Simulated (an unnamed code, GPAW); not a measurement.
# SrPd2N2 (model structure): what the settings do to the optical spectrum, part 2 of 2

Aim: to see which settings the spectrum of SrPd2N2 (model structure) depends on. The structure is a model built here, which may or may not match a known phase. It was built so: All P replaced by N in the I4/mmm structure of SrP2Pd2. The cell is first relaxed with the unnamed code.

GPAW 26.7.0; DFT, PBE, plane-wave PAW (GPAW data sets), scalar-relativistic, RPA, optical limit.

So far. Step 3 (Ground state): There are states at the Fermi level within the smearing, so the occupations stay smeared and the carriers get a Drude term.

## Step 7: Broadening, 0.02 eV (continued)

The Im ε has structure finer than the step of the table below, so its rows give means over 1 eV, whole bins alone (the curve runs from 0.305 to 21.5 eV). Peaks (eV: height): base run 2.4: 13.1; broadening, 0.02 eV 0.4: 111.

The runs together. The Im ε by photon energy; means over each step:

```tsv
photon energy (eV)	base run	broadening, 0.02 eV
1	25.3	25.8
2	10.9	11.1
3	7.13	7.11
4	3.42	3.35
5	2.25	2.15
6	2.12	2.12
7	1.89	1.89
8	1.52	1.53
9	1.15	1.10
10	1.28	1.28
11	1.48	1.46
12	2.10	2.15
13	1.98	2.03
14	1.46	1.48
15	0.998	0.967
16	0.893	0.886
17	0.846	0.838
18	0.880	0.879
19	0.867	0.862
20	0.887	0.889
```

## Step 8: Coarser mesh, 8×8×8

The spectrum is a sum over the zone, so the mesh is the first thing to converge.

This step: DFT, PBE, plane-wave PAW (GPAW data sets), scalar-relativistic, bands at fixed density (GPAW 26.7.0).

File nscf.py:

```python
from ase.dft.bandgap import bandgap
from gpaw import GPAW, FermiDirac

calc = GPAW('gs.gpw').fixed_density(kpts={'size': (8, 8, 8), 'gamma': True}, nbands=61, convergence={'bands': 55},
                                    occupations=FermiDirac(0.05), txt='nscf.txt')
print('gap (eV)', bandgap(calc, output=None)[0])
print('direct gap (eV)', bandgap(calc, direct=True, output=None)[0])
print('top band over the Fermi level (eV)', min(calc.get_eigenvalues(kpt=k)[54] for k in range(len(calc.get_ibz_k_points()))) - calc.get_fermi_level())
calc.write('full.gpw', mode='all')
```

On the command line:

```sh
> OMP_NUM_THREADS=1 python nscf.py
```

Numbers of over 12 decimals in the logs are rounded to 6 here.

The program printed:

```text
Diagonalizing LCAO Hamiltonian
Converting LCAO to pw mode
convergence criteria:
- Maximum integral of absolute [eigenst]ate change: 4e-08 eV^2 / valence electron
maximum number of iterations: 150

SCF iterations
|iter     |      energy | eigst |  dens |
|iter:   1||             | +2.99 |       |
|iter:   2||             | +1.86 |       |
|iter:   3||             | +0.77 |       |
[...]
|iter:  16||             | -7.13 |       |
|iter:  17||             | -7.31 |       |
|iter:  18||             | -7.51c|       |
SCF steps: 18
  __  _  _
 | _ |_)|_||  |
 |__||  | ||/\| - 26.7.0

Versions:
  Python: 3.12.14
  ASE:    3.29.0
  Numpy:  2.5.5
  Scipy:  1.18.1
  Libxc:  7.0.0

Input parameters:
  mode=PW(ecut=450.000000),
  convergence={'bands': 55},
  gpts=array([30, 30, 30]),
  kpts=MonkhorstPack(size=(8, 8, 8), gamma=True),
  maxiter=150,
  nbands=61,
  occupations=Occupations(name='fermi-dirac', width=0.05, fixmagmom=False),
  parallel={},
  xc=XC(name='PBE')

--- standard output ---
gap (eV) 0.0
direct gap (eV) 0.0
top band over the Fermi level (eV) 21.728944
```

## Step 9: Dielectric function on the coarser mesh, 8×8×8

A change of the response mesh tests the sum over the zone.

This step: DFT, PBE, plane-wave PAW (GPAW data sets), scalar-relativistic, RPA, optical limit (GPAW 26.7.0).

File df.py:

```python
from gpaw.response.df import DielectricFunction

df = DielectricFunction('full.gpw', frequencies={'type': 'nonlinear', 'domega0': 0.03, 'omega2': 8},
                        ecut=50,
                        eta=0.1,
                        nbands=55,
                        rate=0.05,
                        txt='df.txt')
for direction in ['x']:
    df.get_dielectric_function(xc='RPA', direction=direction, filename=f'df_{direction}.csv')
```

On the command line:

```sh
> OMP_NUM_THREADS=1 python df.py
```

The program printed:

```text
Using integrator: PointIntegrator
NonLinearFrequencyDescriptor(from 0.000 to 73.623 eV, 511 points)
Nonperiodic BCs:  [False False False]
Using integrator: PointIntegrator
NonLinearFrequencyDescriptor(from 0.000 to 73.623 eV, 511 points)
Nonperiodic BCs:  [False False False]
Using integrator: PointIntegrator

Calculating chi0 body with:
    Ground state adapter containing:
    Number of spins: 1
    Number of kpoints: 512
    Number of irreducible kpoints: 59
    Number of completely occupied states: 24
    Number of partially occupied states: 28

[...]
Integral kind: spectral function wings

Calculating drude chi0 with:
    Number of frequency points:511
    Plasma frequency decay rate: 0.05 eV

    Ground state adapter containing:
    Number of spins: 1
    Number of kpoints: 512
    Number of irreducible kpoints: 59
    Number of completely occupied states: 24
    Number of partially occupied states: 28

Symmetries of q_c:
    Direct symmetries (Uq -> q): 16
    Indirect symmetries (TUq -> q): 0
In total 16 allowed symmetries.

59 groups of equivalent kpoints. 88.4765625% reduction.

Integral kind: intraband
Plasma frequency:
[[4.09+0.j 0.  +0.j 0.  +0.j]
 [0.  +0.j 4.09+0.j 0.  -0.j]
 [0.  +0.j 0.  -0.j 3.99+0.j]]
```

The sum runs over mesh points 0.28 Å⁻¹ apart with no interpolation, so peaks are partly noise of the mesh, and the Drude plasma energy, a sum over the Fermi surface, isn't converged.

The runs together. Table of Im ε by photon energy; read off at these points:

```tsv
photon energy (eV)	base run	dielectric function on the coarser mesh, 8×8×8
0.50	57.1	75.2
1.00	20.9	23.9
1.50	11.7	12.2
2.00	10.2	10.8
2.43	13.1	12.9
2.50	12.6	13.2
3.00	6.36	6.74
3.50	3.76	3.82
4.00	3.81	3.87
4.50	2.62	2.47
5.00	2.36	2.33
5.50	2.07	2.17
6.00	2.12	2.11
6.50	2.13	2.12
7.00	1.86	1.79
7.50	1.85	1.98
8.00	1.45	1.43
8.50	1.22	1.18
9.00	1.14	1.13
9.50	1.20	1.28
10.00	1.25	1.20
10.50	1.25	1.37
11.00	1.62	1.55
11.50	1.74	1.79
12.00	2.14	1.91
12.26	2.57	2.44
12.50	2.44	2.75
13.00	1.98	2.00
13.50	1.59	1.52
14.00	1.59	1.51
14.50	1.16	1.22
15.00	0.976	1.02
15.50	0.900	0.880
16.00	0.919	0.926
16.50	0.797	0.771
17.00	0.840	0.865
17.50	0.958	0.885
18.00	0.830	0.886
18.50	0.902	0.896
19.00	0.865	0.868
19.50	0.847	0.911
20.00	0.897	0.900
20.50	0.867	0.877
21.00	0.931	0.906
```

## Step 10: Results

In words: The carriers' damping of 0.05 eV is typed, not computed; it shapes the response at the lowest energies. The curves end at 21 eV, about where the summed bands run out. The cell grew by 26 % in the relaxation, which can come from the guessed start or, where layers or molecules are weakly bound, from the missing dispersion term; a larger cell lowers ε. In this version of GPAW the matrix elements of the optical limit are incomplete, which can lower ε − 1 by up to a tenth where first-row anions or d states rule, and shift it by more in d metals. GPAW's carrier term has the form −ωp²/(ω + i·rate)², which damps like twice the rate and fails at low energy, so the curves leave the lowest energies out. In the base run the sum runs over mesh points 0.19 Å⁻¹ apart with no interpolation, so peaks are partly noise of the mesh, and the Drude plasma energy, a sum over the Fermi surface, isn't converged.

[Machine, clock and banner lines and Python warnings are left out of the logs.]

[Logs are printed without paths, hosts, clocks, repeated set-up lines and the standing remarks that a program may print on its own settings, such as how far it seeks lower states.]

[Hosts, paths, dates, database ids (printed as entryN), source tags and the programs' standing remarks are cut or masked in the printed files.]
